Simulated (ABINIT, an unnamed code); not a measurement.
# Converging GW for CsH (Pm-3m) in ABINIT, part 2 of 2

What does each rung of G0W0 on CsH (Pm-3m) buy?

ABINIT 10.8.3.22 (patched build); LDA and many-body steps on it, plane waves. Known limits of the many-body steps: not at the basis limit; no spin-orbit coupling; coarse k mesh.

So far. Step 3 (Screening, 4×4×4 mesh, 16 bands, screening to 62.6 eV): Local fields lower ε∞ by 12 %. On a Γ-centred mesh this coarse the value itself is usually too large, while a short band sum pulls it down. Step 4 (16 bands, 62.6 eV): The gap on the mesh goes from 2.30 eV to 4.20 eV, a correction of +1.90 eV.

## (6) 41 bands, 114.3 eV

This step: G0W0 on LDA, plane waves, norm-conserving pseudopotentials.

Contents of run.abi:

```
acell 3*1.0 Angstrom
rprim 
  3.818408540000 0.000000000000 0.000000000000
  0.000000000000 3.818408540000 0.000000000000
  0.000000000000 0.000000000000 3.818408540000
ntypat 2
znucl 55 1
natom 2
typat 1 2
xred 
  0.000000000000 0.000000000000 0.000000000000
  0.500000000000 0.500000000000 0.500000000000
pp_dirpath "pseudos"
pseudos "Cs.upf, H.upf"
ecut 31
ngkpt 4 4 4
nshiftk 1
shiftk 0 0 0
kptopt 1
chksymbreak 0
istwfk *1
occopt 1
irdwfk 1
optdriver 4
nband 41
gwcalctyp 0
ecutsigx 31
symsigma 1
nkptgw 3
kptgw 
  0.5000000000 0.5000000000 0.5000000000
  0.5000000000 0.0000000000 0.0000000000
  0.0000000000 0.0000000000 0.0000000000
bdgw 
  2 8
  3 7
  2 7
ecuteps 4.2
irdscr 1
ppmodel 1
indata_prefix "in"
outdata_prefix "out"
tmpdata_prefix "tmp"
```

Run with:

```sh
$ abinit run.abi > log
```

Numbers of over 12 decimals in the logs are rounded to 6 here.

What it wrote:

```text
.Version 10.8.3.22 of ABINIT. v10.8.2 released Aug 2026.

 Symmetries : space group Pm -3 m (#221); Bravais cP (primitive cubic)
[... echo of the input left out ...]
== DATASET  1 ==================================================================
-   mpi_nproc: 1, omp_nthreads: -1 (-1 if OMP is not activated)

--- !DatasetInfo
iteration_state: {dtset: 1, }
dimensions: {natom: 2, nkpt: 10, mband: 41, nsppol: 1, nspinor: 1, nspden: 1, mpw: 3136, }
cutoff_energies: {ecut:  31.0, pawecutdg:  -1.0, }
electrons: {nelect:   1.00000000E+01, charge:   0.00000000E+00, occopt:   1.00000000E+00, tsmear:   1.00000000E-02, }

 SIGMA: Calculation of the GW corrections

 Based on a program developped by R.W. Godby, V. Olevano, G. Onida, and L. Reining.
 Incorporated in ABINIT by V. Olevano, G.-M. Rignanese, and M. Torrent.
.Using double precision arithmetic ; gwpc =  8

[... cell and pseudopotentials left out ...]
--------------------------------------------------------------------------------

 ==== K-mesh for the wavefunctions ====
 Number of points in the irreducible wedge :    10
[... list of points left out ...]
 Together with 48 symmetry operations and time-reversal symmetry
 yields    64 points in the full Brillouin Zone.

 ==== Q-mesh for screening function ====
 Number of points in the irreducible wedge :    10
[... list of points left out ...]
 Together with 48 symmetry operations and time-reversal symmetry
 yields    64 points in the full Brillouin Zone.

 vcoul_init : cutoff-mode = AUXILIARY_FUNCTION
 q-points for optical limit:   1
     1)      0.000010    0.000020    0.000030
 setmesh: FFT mesh size selected  =    40x   40x   40
          total number of points  =        64000

 Number of electrons calculated from density =   10.0000; Expected =   10.0000
[...]
number of plane-waves for wavefunctions          3071
 number of bands                                    41
 number of q-points in IBZ                          10
 number of frequencies                               2
 number of real frequencies                          1
 number of imag frequencies                          1

 matrix elements of self-energy operator (all in [eV])

 Perturbative Calculation

--- !SelfEnergy_ee
iteration_state: {dtset: 1, }
kpoint     : [   0.500,    0.500,    0.500, ]
spin       : 1
KS_gap     :    2.488
QP_gap     :    4.402
Delta_QP_KS:    1.913
data: !SigmaeeData |
     Band     E0 <VxcDFT>   SigX SigC(E0)      Z dSigC/dE  Sig(E)    E-E0       E
        2  -6.265 -12.525 -17.202   2.925   0.773  -0.293 -13.880  -1.355  -7.620
        3  -6.265 -12.525 -17.202   2.925   0.773  -0.293 -13.880  -1.355  -7.620
        4  -6.265 -12.525 -17.202   2.925   0.773  -0.293 -13.880  -1.355  -7.620
[...]
--- !SelfEnergy_ee
iteration_state: {dtset: 1, }
kpoint     : [   0.500,    0.000,    0.000, ]
spin       : 1
KS_gap     :    2.559
QP_gap     :    4.563
Delta_QP_KS:    2.004
data: !SigmaeeData |
     Band     E0 <VxcDFT>   SigX SigC(E0)      Z dSigC/dE  Sig(E)    E-E0       E
[...]
--- !SelfEnergy_ee
iteration_state: {dtset: 1, }
kpoint     : [   0.000,    0.000,    0.000, ]
spin       : 1
KS_gap     :    5.220
QP_gap     :    7.454
Delta_QP_KS:    2.234
data: !SigmaeeData |
     Band     E0 <VxcDFT>   SigX SigC(E0)      Z dSigC/dE  Sig(E)    E-E0       E
[...]
6   5.759  -8.498  -3.789  -3.280   0.820  -0.220  -7.327   1.171   6.930
        7   5.759  -8.498  -3.789  -3.280   0.820  -0.220  -7.327   1.171   6.930

== END DATASET(S) ==============================================================
================================================================================

 -outvars: echo values of variables after computation  --------
           etotal      0.0000000000E+00
            nband          41
             nkpt          10
          spgroup         221
 [... the other variables as echoed above ...]

 Calculation completed.
```

This step gave:

- G0W0 gap on the points computed: 4.261 eV
- starting gap on the mesh: 2.297 eV
- k of the valence top: 0.5, 0.5, 0.5
- k of the conduction bottom: 0.5, 0, 0
- Z at the valence top: 0.772
- Z at the conduction bottom: 0.827
- least direct G0W0 gap on the computed points: 4.402 eV

Against G0W0 in ABINIT (4×4×4 mesh, 16 bands, screening to 62.6 eV, Godby-Needs plasmon pole), the gap moves by +0.059 eV.

## (7) Screening, 4×4×4 mesh, 95 bands, screening to 176.9 eV

This step: RPA screening on LDA, plane waves, norm-conserving pseudopotentials.

Changes to run.abi since step 6:

```diff
@@ -23,19 +23,8 @@
 irdwfk 1
-optdriver 4
-nband 41
-gwcalctyp 0
-ecutsigx 31
-symsigma 1
-nkptgw 3
-kptgw 
-  0.5000000000 0.5000000000 0.5000000000
-  0.5000000000 0.0000000000 0.0000000000
-  0.0000000000 0.0000000000 0.0000000000
-bdgw 
-  2 8
-  3 7
-  2 7
-ecuteps 4.2
-irdscr 1
-ppmodel 1
+optdriver 3
+nband 95
+ecuteps 6.5
+inclvkb 2
+awtr 1
+symchi 1
 indata_prefix "in"
```

Run with:

```sh
$ abinit run.abi > log
```

What it wrote:

```text
.Version 10.8.3.22 of ABINIT. v10.8.2 released Aug 2026.

 Symmetries : space group Pm -3 m (#221); Bravais cP (primitive cubic)
[... echo of the input left out ...]
== DATASET  1 ==================================================================
-   mpi_nproc: 1, omp_nthreads: -1 (-1 if OMP is not activated)

--- !DatasetInfo
iteration_state: {dtset: 1, }
dimensions: {natom: 2, nkpt: 10, mband: 95, nsppol: 1, nspinor: 1, nspden: 1, mpw: 3136, }
cutoff_energies: {ecut:  31.0, pawecutdg:  -1.0, }
[...]
--------------------------------------------------------------------------------
[... chi0 elements left out ...]
 For q-point:  0.000010 0.000020 0.000030
  dielectric constant =   3.8372
  dielectric constant without local fields =   4.3597

  Average fulfillment of the sum rule on Im[epsilon] for q-point    1 :     90.21  [%]
[... wings left out ...]
  q-point number  2        q = ( 0.250000, 0.000000, 0.000000) [r.l.u.]
--------------------------------------------------------------------------------
[... chi0 elements left out ...]
  Average fulfillment of the sum rule on Im[epsilon] for q-point    2 :    102.76  [%]

 [... 8 further q-points ...]
```

Numbers from this step:

```yaml
eps_infinity_with_local_fields_on_this_mesh_along_the_program_s_q_direction: 3.837
the_same_without_local_fields: 4.360
plasma_frequency: 15.74 eV
plane_waves_in_the_screening_matrix: 305
```

## (8) 95 bands, 176.9 eV

This step: G0W0 on LDA, plane waves, norm-conserving pseudopotentials.

Changes to run.abi since step 7:

```diff
@@ -23,8 +23,19 @@
 irdwfk 1
-optdriver 3
+optdriver 4
 nband 95
+gwcalctyp 0
+ecutsigx 31
+symsigma 1
+nkptgw 3
+kptgw 
+  0.5000000000 0.5000000000 0.5000000000
+  0.5000000000 0.0000000000 0.0000000000
+  0.0000000000 0.0000000000 0.0000000000
+bdgw 
+  2 8
+  3 7
+  2 7
 ecuteps 6.5
-inclvkb 2
-awtr 1
-symchi 1
+irdscr 1
+ppmodel 1
 indata_prefix "in"
```

Run with:

```sh
$ abinit run.abi > log
```

What it wrote:

```text
.Version 10.8.3.22 of ABINIT. v10.8.2 released Aug 2026.

 Symmetries : space group Pm -3 m (#221); Bravais cP (primitive cubic)
[... echo of the input left out ...]
== DATASET  1 ==================================================================
-   mpi_nproc: 1, omp_nthreads: -1 (-1 if OMP is not activated)

--- !DatasetInfo
iteration_state: {dtset: 1, }
dimensions: {natom: 2, nkpt: 10, mband: 95, nsppol: 1, nspinor: 1, nspden: 1, mpw: 3136, }
cutoff_energies: {ecut:  31.0, pawecutdg:  -1.0, }
[...]
Band     E0 <VxcDFT>   SigX SigC(E0)      Z dSigC/dE  Sig(E)    E-E0       E
[...]
6   5.759  -8.498  -3.789  -3.580   0.817  -0.225  -7.576   0.922   6.680
        7   5.759  -8.498  -3.789  -3.580   0.817  -0.225  -7.576   0.922   6.680

== END DATASET(S) ==============================================================
================================================================================

 -outvars: echo values of variables after computation  --------
           etotal      0.0000000000E+00
            nband          95
             nkpt          10
          spgroup         221
 [... the other variables as echoed above ...]

 Calculation completed.
```

Numbers from this step:

```
G0W0 gap on the points computed              : 4.324 eV
starting gap on the mesh                     : 2.297 eV
k of the valence top                         : 0.5, 0.5, 0.5
k of the conduction bottom                   : 0.5, 0, 0
least direct G0W0 gap on the computed points : 4.462 eV
```

Against G0W0 in ABINIT (4×4×4 mesh, 41 bands, screening to 114.3 eV, Godby-Needs plasmon pole), the gap moves by +0.063 eV.

## (9) Side by side

```tsv
run	mesh	bands	screening cutoff (eV)	DFT gap (eV)	gap on the mesh (eV)	direct (eV)	ε∞ used
16 bands, 62.6 eV	4×4×4	16	62.6	2.297	4.202	4.338	3.81
41 bands, 114.3 eV	4×4×4	41	114.3	2.297	4.261	4.402	3.83
95 bands, 176.9 eV	4×4×4	95	176.9	2.297	4.324	4.462	3.84
```

## (10) Summary of results

| Item | Value |
| --- | --- |
| 16 bands, 62.6 eV | 4.202 eV |
| 41 bands, 114.3 eV | 4.261 eV |
| 95 bands, 176.9 eV | 4.324 eV |
| known limits | not at the basis limit; no spin-orbit coupling; coarse k mesh |

**Reading.** From the first rung to the last the gap moves by +0.12 eV. The steps are not yet shrinking, so no limit is drawn. In the G0W0 runs levels were corrected at 3 k points alone, so a gap called «on the mesh» is the least over those, and an edge elsewhere would be missed. The 4×4×4 mesh is coarse for this cell, which bears on the long-range parts of exchange and screening. The many-body steps are scalar-relativistic: spin-orbit coupling is not in them.

[Paths, hosts, dates, memory and timing lines, banners, echoed tables and standing remarks are left out of the program output.]

[Logs are printed without paths, hosts, clocks, repeated set-up lines and the standing remarks that a program may print on its own settings, such as how far it seeks lower states.]

[Runs of the session that timed out or met a known fault of the program may be left out.]

[Hosts, paths, dates, database ids (printed as entryN), source tags and the programs' standing remarks are cut or masked in the printed files.]

[G0W0 gaps are taken among the corrected bands and points alone; a level outside them can change the order at an edge.]

[Where the unnamed code stands beside ABINIT at settings called matched, ABINIT's density can come from a denser mesh and the files from another edition; pairs whose starting gaps differed by over 0.03 eV were left out, so agreement reads better than it is.]
